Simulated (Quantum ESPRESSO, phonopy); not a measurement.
## NaH: gap against volume, fitted and tested on a withheld row

System: NaH, 1 Na and 1 H in the cell, space group Fm-3m. From the study “NaH (Fm-3m): phonons against volume”.

Method: DFT PBEsol, scalar-relativistic, plane waves, GBRV ultrasoft pseudopotentials (Quantum ESPRESSO 7.5). Settings shared by all rows: cutoff 45 Ry.

The table, with one value held back:

```csv
volume (Å³/atom),gap (eV)
13.36,3.649
13.566,?
13.773,3.602
13.98,3.579
14.186,3.557
14.462,3.528
```

Q: Choose a law, fit it, and give the withheld gap (volume = 13.566 Å³/atom).

**Law.** While the same band edges bound the gap, it moves smoothly with the deformation; a parabola in u = ln(V/13.98) holds the slope and its change. In symbols, E_g = c0 + c1 u + c2 u², with gap in eV.

**Fit.** Least squares on 5 rows gives c0 = 3.57912, c1 = -1.52201 and c2 = 0.41275.

```csv
volume (Å³/atom),u,computed,fit,computed − fit
13.36,-0.045363,3.649,3.6490,0.0000
13.773,-0.014918,3.602,3.6019,0.0001
13.98,0,3.579,3.5791,-0.0001
14.186,0.014628,3.557,3.5569,0.0001
14.462,0.033897,3.528,3.5280,0.0000
```

The slope at u = 0 is -1.52 eV per unit of ln V, the volume deformation potential of the gap.

**Prediction.** At volume = 13.566 Å³/atom, u = -0.030061, so the law predicts 3.6252 eV. The computed value is 3.626 eV, 0.0008 above the prediction (under 0.1 % of it). The row lies between fitted rows, so this is an interpolation.

Wall times in the study that this comes from, which may hold more runs than are used here (PBEsol, NaH, cutoff 45 Ry), on shared hosts:

| program | run | atoms | k-mesh | supercell | hardware | runs | wall time |
| --- | --- | --- | --- | --- | --- | --- | --- |
| Quantum ESPRESSO's pw.x | SCF | 2 | 6×6×6 | – | 8 MPI ranks of Intel Xeon at 2.70GHz | 1 | 2.6 s |
| Quantum ESPRESSO's pw.x | cell relaxation | 2 | 8×8×8 | – | 8 MPI ranks of Intel Xeon at 2.70GHz | 1 | 11 s |
| Quantum ESPRESSO's pw.x | SCF | 2 | 8×8×8 | – | 8 MPI ranks of Intel Xeon at 2.70GHz | 6 | 2.8 to 3.9 s each |
| Quantum ESPRESSO's ph.x | phonons by linear response | 2 | 8×8×8 | – | 8 MPI ranks of Intel Xeon at 2.70GHz | 6 | 22 to 27 s each |
| Quantum ESPRESSO's pw.x | SCF | 16 in the unit cell | 3×3×3 | 2×2×2 | 4 MPI ranks of Intel Xeon at 2.70GHz | 7 | 25 to 37 s each |

Each time is that of one step. Some steps read the files of earlier runs, which need not all be listed here.

[Logs are printed without paths, hosts, clocks, repeated set-up lines and the standing remarks that a program may print on its own settings, such as how far it seeks lower states.]

[Hosts, paths, dates, database ids (printed as entryN), source tags and the programs' standing remarks are cut or masked in the printed files.]

[A step with changed settings may run another functional than the one named; its input shows which.]
